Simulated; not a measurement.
**ZnCr2Se4: which magnetic order is lowest**

Does ZnCr2Se4 prefer parallel or opposed moments?

Main program and level: unnamed code; PBE with U = 3.5 eV on Cr d; plane-wave spin-polarised DFT, collinear, default PAW files, self-consistent single point.

## Step 1: The structure

Symmetry: Fd-3m, No. 227, cubic system. Conventional cell: a = 10.440 Å, b = 10.440 Å, c = 10.440 Å, α = 90.00°, β = 90.00°, γ = 90.00°. Zn has 4 Se at 2.44 Å nearest. Cr has 6 Se at 2.51 Å nearest. Nearest to Se lie 1 Zn at 2.44 Å and 3 Cr at 2.51 Å. Farther neighbours and most contacts between anions are not listed.

## Step 2: Start 1: ferro ++++

A self-consistent run from these starting moments shows which magnetic state they lead to.

All moments start parallel, the simplest order.

File input.yaml:

```yaml
crystal:
  lattice:
    - [0.0, 5.22, 5.22]
    - [5.22, 0.0, 5.22]
    - [5.22, 5.22, 0.0]
  atoms:
    - { symbol: Zn, position: [0.0, 0.0, 0.0] }
    - { symbol: Zn, position: [0.25, 0.25, 0.25] }
    - { symbol: Cr, position: [0.625, 0.625, 0.625], spin: 3.0 }
    - { symbol: Cr, position: [0.125, 0.625, 0.625], spin: 3.0 }
    - { symbol: Cr, position: [0.625, 0.625, 0.125], spin: 3.0 }
    - { symbol: Cr, position: [0.625, 0.125, 0.625], spin: 3.0 }
    - { symbol: Se, position: [0.3849, 0.3849, 0.3849] }
    - { symbol: Se, position: [0.4047, 0.8651, 0.8651] }
    - { symbol: Se, position: [0.3849, 0.3849, 0.8453] }
    - { symbol: Se, position: [0.8651, 0.4047, 0.8651] }
    - { symbol: Se, position: [0.8453, 0.3849, 0.3849] }
    - { symbol: Se, position: [0.8651, 0.8651, 0.8651] }
    - { symbol: Se, position: [0.3849, 0.8453, 0.3849] }
    - { symbol: Se, position: [0.8651, 0.8651, 0.4047] }
magnetization:
  spin_polarized: true
kpoints:
  mp_grid: { grid: [6, 6, 6] }
hamiltonian:
  xc: pbe
  hubbard: { sites: [{ species: Cr, l: d, u_eff: 3.5 }] }
scf:
  occupations: { method: fermi_dirac, width: 0.05 }
checkpoint:
  write: ground.run
  compress: false
  write_wavefunctions: false
  write_every: 100000
output:
  write_density: true
  write_potential: true
  elf: true
  volumetric_format: npy
```

Run with:

```bash
dft run input.yaml --threads 4 --pin off --max-ram 15360MiB --backend cpu --events-out ev --progress --plain --runs-dir out
```

Numbers of over 12 decimals in the logs are rounded to 6 here.

The log of the run:

```text
Zn: projections on atomic orbitals take those of the free atom [Ar] 3d10 4s2, of charge +0.00 (hamiltonian.pseudopotentials.projection_atoms); the dataset's partial waves leave at most 6.8e-7 of an orbital's norm unspanned inside its sphere
Cr: projections on atomic orbitals take those of the free atom [Ne] 3s2 3p6 3d5 4s1, of charge +0.00 (hamiltonian.pseudopotentials.projection_atoms); the dataset's partial waves leave at most 7.0e-7 of an orbital's norm unspanned inside its sphere
Se: projections on atomic orbitals take those of the free atom [Ar] 3d10 4s2 4p4, of charge +0.00 (hamiltonian.pseudopotentials.projection_atoms); the dataset's partial waves leave at most 2.3e-6 of an orbital's norm unspanned inside its sphere
Engine: dft, aarch64-unknown-linux-gnu
Pseudopotentials: kind: paw
Pseudopotential: Zn, paw, valence charge 12, recommended cutoff 420 eV (normal), Zn.paw
Pseudopotential: Cr, paw, valence charge 14, recommended cutoff 420 eV (normal), Cr.paw
Pseudopotential: Se, paw, valence charge 16, recommended cutoff 420 eV (normal), Se.paw
Functional definition: PBE
  parameter kappa = 0.804
  parameter beta = 0.066725
  exchange = pbe_x(kappa = kappa, mu = beta*pi^2/3)
  correlation = pbe_c(beta = beta)
Crystal: 14 atoms, lattice volume = 284.473 Å³
Basis set: ecut = 420 eV, 5601 PW (Γ)
Bands: 132, of which v1, the nominal top of the filled ones, is band 104 counted from 1 (103 counted from 0)
Symmetry: 48 space group operations
Space group: Fd-3m (ITA 227), of the structure as read, at distance tolerance 6.6e-5 Å
Magnetic group: BNS 227.128 (UNI 1630), of the structure as read, at distance tolerance 6.6e-5 Å
k-points: 16 of 216
Non-local potential: Zn, projectors of the file, l = 0: 2, l = 1: 2, l = 2: 3, l = 3: 1
Non-local potential: Cr, projectors of the file, l = 0: 3, l = 1: 2, l = 2: 3, l = 3: 1
Non-local potential: Se, projectors of the file, l = 0: 2, l = 1: 2, l = 2: 3, l = 3: 1
PAW form: soft (Blöchl's): semilocal exchange-correlation on the pseudo side does not see the compensation charge
PAW one-centre angular grid: Zn, 590 points (default); XC on 64 Gauss nodes
PAW one-centre angular grid: Cr, 590 points (default); XC on 64 Gauss nodes
PAW one-centre angular grid: Se, 590 points (default); XC on 64 Gauss nodes
Initial density: superposition of atomic densities (chi_scale 0.1, normalization cell, long waves kept (reshape's long-wave potential 0.01 eV rms))
Starting moments: Σ|m| = 12 μB on 4 of 14 sites
Initial wavefunctions: pseudopotential atomic-orbital guess
Functional: x = pbe(κ = 0.804, μ = 0.219515), c = pbe(β = 0.066725)
SCF iter   1: F=—  HF=-63900.273683 eV  |F-HF|=—  |Δ(HF+E_count)|=         —  Δρ=4.36e-2 (↑4.36e-2 ↓2.69e-2)  dr2=1.37e1  dr2_m=1.24e0  M=12.258 μB ∫|m|=16.403 μB  β_m=1.00  ethr=3.10e-3  ⟨swp⟩=5.9  Hψ=14477  notcnv=0  defer=9
preconditioner: auto → Kerker (q_TF=auto, 2.590 Å⁻¹)  [metal: Δε(μ)=0.026 eV  Ē_g=9.813 eV  σ=0.050 eV  W_gap=0.13  n_scr=64 (ndim 8)  ℏωp=21.6 eV  f_vac=0.029  D(μ)=4.40/eV (n_scr^D=14)]
spin=Collinear: Kerker preconditioning applied to the charge; magnetization (m = ρ↑ − ρ↓) channel mixes plain (no charge-response kernel on spin).
SCF iter   2: F=—  HF=-63900.764290 eV  |F-HF|=—  |Δ(HF+E_count)|=   4.91e-1  Δρ=1.79e-2 (↑1.79e-2 ↓1.48e-2)  dr2=3.29e0  dr2_m=6.45e-2  M=12.001 μB ∫|m|=16.830 μB  β_m=1.00  ethr=3.10e-3  ⟨swp⟩=2.1  Hψ=6128  notcnv=0  defer=506
SCF iter   3: F=—  HF=-63901.255905 eV  |F-HF|=—  |Δ(HF+E_count)|=   4.92e-1  Δρ=1.17e-2 (↑1.17e-2 ↓9.88e-3)  dr2=1.57e0  dr2_m=8.85e-3  M=12.000 μB ∫|m|=16.830 μB  β_m=1.00  ethr=1.58e-3  ⟨swp⟩=2.0  Hψ=4732  notcnv=0  defer=504
SCF iter   4: F=—  HF=-63901.338922 eV  |F-HF|=—  |Δ(HF+E_count)|=   8.30e-2  Δρ=3.70e-3 (↑3.70e-3 ↓3.00e-3)  dr2=2.00e-1  dr2_m=2.58e-3  M=12.000 μB ∫|m|=16.832 μB  β_m=1.00  ethr=7.57e-4  ⟨swp⟩=2.6  Hψ=6052  notcnv=0  defer=518
SCF iter   5: F=—  HF=-63901.538676 eV  |F-HF|=—  |Δ(HF+E_count)|=   2.00e-1  Δρ=4.54e-3 (↑4.54e-3 ↓1.92e-3)  dr2=1.27e-1  dr2_m=8.91e-3  M=12.000 μB ∫|m|=16.592 μB  β_m=0.30  ethr=9.60e-5  ⟨swp⟩=2.2  Hψ=6007  notcnv=0  defer=524
SCF iter   6: F=—  HF=-63901.661896 eV  |F-HF|=—  |Δ(HF+E_count)|=   1.23e-1  Δρ=1.85e-3 (↑1.85e-3 ↓1.36e-3)  dr2=2.13e-2  dr2_m=3.59e-3  M=12.000 μB ∫|m|=16.544 μB  β_m=0.30  ethr=6.12e-5  ⟨swp⟩=2.3  Hψ=5110  notcnv=0  defer=524
SCF iter   7: F=—  HF=-63901.748473 eV  |F-HF|=—  |Δ(HF+E_count)|=   8.66e-2  Δρ=2.32e-3 (↑1.76e-3 ↓2.32e-3)  dr2=4.84e-2  dr2_m=9.54e-4  M=12.000 μB ∫|m|=16.529 μB  β_m=1.00  ethr=1.02e-5  ⟨swp⟩=2.3  Hψ=7877  notcnv=0  defer=524
SCF iter   8: F=—  HF=-63901.784031 eV  |F-HF|=—  |Δ(HF+E_count)|=   3.56e-2  Δρ=1.18e-3 (↑1.18e-3 ↓1.03e-3)  dr2=2.25e-3  dr2_m=1.99e-3  M=12.000 μB ∫|m|=16.352 μB  β_m=0.30  ethr=1.02e-5  ⟨swp⟩=2.5  Hψ=4786  notcnv=0  defer=524
SCF iter   9: F=—  HF=-63901.809080 eV  |F-HF|=—  |Δ(HF+E_count)|=   2.50e-2  Δρ=1.74e-3 (↑1.74e-3 ↓5.71e-4)  dr2=6.27e-3  dr2_m=3.14e-3  M=12.000 μB ∫|m|=16.263 μB  β_m=0.30  ethr=1.08e-6  ⟨swp⟩=2.3  Hψ=6022  notcnv=0  defer=528
SCF iter  10: F=—  HF=-63901.825793 eV  |F-HF|=—  |Δ(HF+E_count)|=   1.67e-2  Δρ=2.00e-3 (↑2.00e-3 ↓4.23e-4)  dr2=1.08e-2  dr2_m=3.63e-3  M=12.000 μB ∫|m|=16.189 μB  β_m=0.30  ethr=1.08e-6  ⟨swp⟩=2.0  Hψ=4399  notcnv=0  defer=528
[...]
SCF iter  14: F=—  HF=-63901.847355 eV  |F-HF|=—  |Δ(HF+E_count)|=   2.66e-3  Δρ=9.78e-4 (↑9.78e-4 ↓5.80e-4)  dr2=6.57e-4  dr2_m=1.58e-3  M=12.000 μB ∫|m|=16.023 μB  β_m=0.30  ethr=5.88e-8  ⟨swp⟩=2.0  Hψ=7213  notcnv=0  defer=525
SCF iter  15: F=—  HF=-63901.849134 eV  |F-HF|=—  |Δ(HF+E_count)|=   1.78e-3  Δρ=6.80e-4 (↑6.80e-4 ↓6.06e-4)  dr2=2.07e-5  dr2_m=1.08e-3  M=12.000 μB ∫|m|=15.997 μB  β_m=0.30  ethr=5.88e-8  ⟨swp⟩=2.1  Hψ=7534  notcnv=0  defer=521
Mixer restart at iter 15: flushing history
spin-set hold released at iteration 15 (site moments contracting): the magnetisation degrees of freedom join the quasi-Newton model from the next iteration; the mixer history was flushed
SCF iter  16: F=—  HF=-63901.850417 eV  |F-HF|=—  |Δ(HF+E_count)|=   1.28e-3  Δρ=6.93e-4 (↑6.93e-4 ↓5.18e-4)  dr2=1.23e-4  dr2_m=9.55e-4  M=12.000 μB ∫|m|=15.967 μB  β_m=0.39  ethr=9.97e-9  ⟨swp⟩=2.0  Hψ=6490  notcnv=0  defer=521
SCF iter  17: F=—  HF=-63901.853016 eV  |F-HF|=—  |Δ(HF+E_count)|=   2.60e-3  Δρ=3.62e-4 (↑2.36e-4 ↓3.62e-4)  dr2=6.05e-5  dr2_m=2.17e-4  M=12.000 μB ∫|m|=15.883 μB  β_m=0.58  ethr=9.97e-9  ⟨swp⟩=3.0  Hψ=8130  notcnv=0  defer=521
SCF iter  18: F=—  HF=-63901.853789 eV  |F-HF|=—  |Δ(HF+E_count)|=   7.73e-4  Δρ=1.16e-4 (↑1.16e-4 ↓7.67e-5)  dr2=2.45e-5  dr2_m=2.18e-5  M=12.000 μB ∫|m|=15.795 μB  β_m=0.74  ethr=9.97e-9  ⟨swp⟩=2.8  Hψ=7916  notcnv=0  defer=524
SCF iter  19: F=—  HF=-63901.853824 eV  |F-HF|=—  |Δ(HF+E_count)|=   3.55e-5  Δρ=4.54e-5 (↑4.54e-5 ↓3.29e-5)  dr2=1.91e-5  dr2_m=2.33e-7  M=12.000 μB ∫|m|=15.788 μB  β_m=0.86  ethr=9.97e-9  ⟨swp⟩=2.0  Hψ=7269  notcnv=0  defer=526
SCF iter  20: F=—  HF=-63901.853824 eV  |F-HF|=—  |Δ(HF+E_count)|=   6.29e-7  Δρ=2.49e-5 (↑2.49e-5 ↓1.30e-5)  dr2=4.21e-6  dr2_m=1.27e-7  M=12.000 μB ∫|m|=15.787 μB  β_m=0.77  ethr=9.19e-9  ⟨swp⟩=2.0  Hψ=4869  notcnv=0  defer=526
SCF iter  21: F=—  HF=-63901.853823 eV  |F-HF|=—  |Δ(HF+E_count)|=   7.27e-7  Δρ=7.61e-6 (↑7.61e-6 ↓7.09e-6)  dr2=4.19e-7  dr2_m=1.93e-9  M=12.000 μB ∫|m|=15.787 μB  β_m=0.62  ethr=2.02e-9  ⟨swp⟩=2.0  Hψ=4977  notcnv=0  defer=526
SCF iter  22: F=-63901.853823 eV  HF=-63901.853823 eV  |F-HF|=1.95e-9  |Δ(HF+E_count)|=   2.11e-7  Δρ=1.77e-6 (↑1.77e-6 ↓1.08e-6)  dr2=1.23e-8  dr2_m=1.15e-9  M=12.000 μB ∫|m|=15.787 μB  ethr=4.81e-11  ⟨swp⟩=8.3  Hψ=16901  notcnv=0
SCF 1 converged in 22 iterations: F = -63901.853823 eV  dr2 = 1.23e-8
  greatest PAW one-centre occupation: 1.000 electrons in one spin orbital (limit 2), on the Cr atom at site 5 (counted from 0), in its partial waves of l = 0
SCF converged after 22 iterations
Magnetization: 12.0001 μB (110.0000 up, 98.0000 down)
Absolute magnetization: 15.6943 μB (∫|ρ↑−ρ↓|, with the PAW one-centre terms)
Spin contamination: 0.8161 ħ² per cell (⟨S²⟩ above its minimum at these occupations)
Per-site moments (μB) at R_I (Å): [(-0.00446855, 1.006229), (-0.00446855, 1.006229), (3.065486, 1.035747), (3.065486, 1.035747), (3.065486, 1.035747), (3.065486, 1.035747), (-0.152856, 1.006229), (-0.152856, 1.006229), (-0.152856, 1.006229), (-0.152856, 1.006229), (-0.152856, 1.006229), (-0.152856, 1.006229), (-0.152856, 1.006229), (-0.152856, 1.006229)]
Free energy (F): -63901.853823 eV
Harris-Foulkes:  -63901.853823 eV  (|F-HF|=1.95e-9)
Internal energy: -63901.853038 eV  (E = F + TS)
E sigma→0 (E₀):  -63901.853430 eV
Entropy (-TS):   -0.000785 eV (-0.056 meV/atom)
Fermi energy:    9.967021 eV
--- Per-component energies (eV) ---
  E_band       = -3872.143115
  E_kinetic    = 2587.768355
  E_local      = -29990.955291  (includes V_loc(G=0)·N_el)
  E_nonlocal   = -3210.969751
  E_hartree    = 14185.729320
  E_xc         = -1668.129607
  E_vxc        = -1603.695828  (∫ρ·V_xc dr)
  E_hubbard    = 7.395899  (on-site DFT+U / exact-exchange correction)
  E_vhub       = -18.428925  (the Hubbard potential's part of the band-sum identity)
  E_paw        = -23734.519759  (= ΣΔE_a)
  E_vpaw       = -7.333879  (= ΣTr[D̂ρ^β])
  E_aug_tail   = -0.004018  (compensation charges beyond the density's cutoff)
  E_ewald      = -22078.168185
  E_smearing   = -0.000785  (= −TS)
  E_closure    = -0.000000  (closes the sum)
  Σ components = -63901.853823   (vs F -63901.853823, Δ=0.00e0)
--- Band table (eV; the first three rows and the last of 32) ---
  k-point 0 ↑: bands = [... 100 lower, 7.2916, 7.5287, 7.5287, 7.5287, 8.0970, 8.0970, 8.0970, 9.7739, ... 24 higher]
  k-point 1 ↑: bands = [... 100 lower, 7.5264, 7.5547, 7.5547, 7.5734, 8.0656, 8.0656, 8.1807, 9.2450, ... 24 higher]
  k-point 2 ↑: bands = [... 100 lower, 7.4254, 7.6817, 7.6817, 7.6926, 8.3275, 8.3275, 8.3505, 8.4121, ... 24 higher]
  k-point 15 ↓: bands = [... 100 lower, 12.4794, 12.4794, 12.6843, 12.6843, 12.9275, 12.9275, 13.0312, 13.0312, ... 24 higher]
Occupation matrices written to <dir>
```

It took 52 s on 4 threads of Arm Neoverse V1, shared host; peak memory 1.9 GiB.

Site moment by atom:

```csv
atom,site moment (μB)
Zn1,0.00
Zn2,0.00
Cr3,3.07
Cr4,3.07
Cr5,3.07
Cr6,3.07
Se7,-0.15
Se8,-0.15
Se9,-0.15
Se10,-0.15
Se11,-0.15
Se12,-0.15
Se13,-0.15
Se14,-0.15
```

The run ends ferromagnetic, with moments up to 3.07 μB.

Spin density in the ac plane at fractional y = 0.385, with atoms of Se within 0.2 Å of it.

Ten even steps from '0' (-0.049 e/Å³) to '9' (0.068 e/Å³), each cell a mean:
```
334332232233432000001
234321133123432103410
134431158212443203840
134542028301455421330
135654200101356542000
235665421002356654210
234566543223456665322
334555544444445555433
344444334455544334444
444332112455543211233
344321000245542000123
344331132024442013212
344432269202443108832
344443336301344202533
344444332101355420112
344444432112456542112
344444443323456654323
344444444333455665433
444444444444444554444
444444444444433333333
344333333334332211123
```
Columns run along a (7.4 Å), rows up along c (7.4 Å). Atoms in or near the plane, at fractional coordinates: Se at (0.38, 0.38), Se at (0.38, 0.85), Se at (0.87, 0.87), Se at (0.85, 0.38).

Valence density in the ac plane at fractional y = 0.385, with atoms of Se within 0.2 Å of it. It is the smooth field of the valence electrons, not physical close to the nuclei.

Ten steps, logarithmic in the rise over the least value, from '0' (0 e/Å³) to '9' (34 e/Å³), each cell a mean:
```
000012332100001235421
100012576310000247862
100012589631000137984
210001379842000124775
210001236642100012343
110000112321100001122
000000001111000000001
000000000000000000000
000001110000000110000
000011221100001122100
000012343210001244310
000012577421001368631
100012589731001269962
110001368742100137873
111111135532100123553
111111112221100011222
101121101111000000111
000111100000000000000
000011100000000000000
000001110000000111000
000011111000000122110
```
Columns run along a (7.4 Å), rows up along c (7.4 Å). Atoms in or near the plane, at fractional coordinates: Se at (0.38, 0.38), Se at (0.38, 0.85), Se at (0.87, 0.87), Se at (0.85, 0.38).

ELF in the ac plane at fractional y = 0.385, with atoms of Se within 0.2 Å of it. It is the smooth field of the valence electrons, not physical close to the nuclei.

Ten even steps from '_' (0.03) to '@' (0.80), each cell a mean:
```
==____==%%@@@@@@@@%%**..__--##@@@@%%%%@@%%
##--..--%%@@%%**##@@%%++..::**@@%%++==##@@
@@**::::##@@%%--::##@@%%--..++%%@@++::==%%
@@%%--..++@@@@++..==@@@@**::::##@@%%++++%%
@@@@++..::**@@@@****%%@@##--..--%%@@@@%%@@
@@%%==....::++%%%%%%@@%%##--....--##%%@@@@
##++--......::==**######==::......::++**##
--::....::--::::::--==--::..::----::..::--
______::**####++--........::==####**--..__
______==%%@@@@@@##==::__..--##%%@@@@%%++..
..____==%%@@@@%%%%%%++::..==##@@%%@@@@%%**
++....--%%@@%%++++%%%%==..--##%%**==##@@%%
##--..::##@@%%--..++%%##--::**%%**..::##@@
@@++::..==%%@@##--++%%@@++::==%%@@++--**@@
@@++::..::==%%@@%%%%@@@@##::::++@@@@%%%%@@
@@++::::::::==%%@@@@@@@@##--..::**@@@@@@@@
##==::::..::::==##%%%%%%**::....::++##%%%%
==::....::::....::--====::..........::--==
____....::::::::....______..--==++--::..__
______::==++++++--..______::++%%@@%%**--__
______==##@@@@@@##++..____--##@@@@@@@@##==
```
Columns run along a (7.4 Å), rows up along c (7.4 Å). Atoms in or near the plane, at fractional coordinates: Se at (0.38, 0.38), Se at (0.38, 0.85), Se at (0.87, 0.87), Se at (0.85, 0.38).

(Continued in part 2 of 2.)

[Logs and program files are shortened in this print: banners, set-up blocks, solver, clock and traceback lines can be left out without a mark of their own.]

[Logs are printed without paths, hosts, clocks, repeated set-up lines and the standing remarks that a program may print on its own settings, such as how far it seeks lower states.]

[Hosts, paths, dates, database ids (printed as entryN), source tags and the programs' standing remarks are cut or masked in the printed files.]

[Where a cell is said to come from a database of computed structures, the database is the Materials Project.]
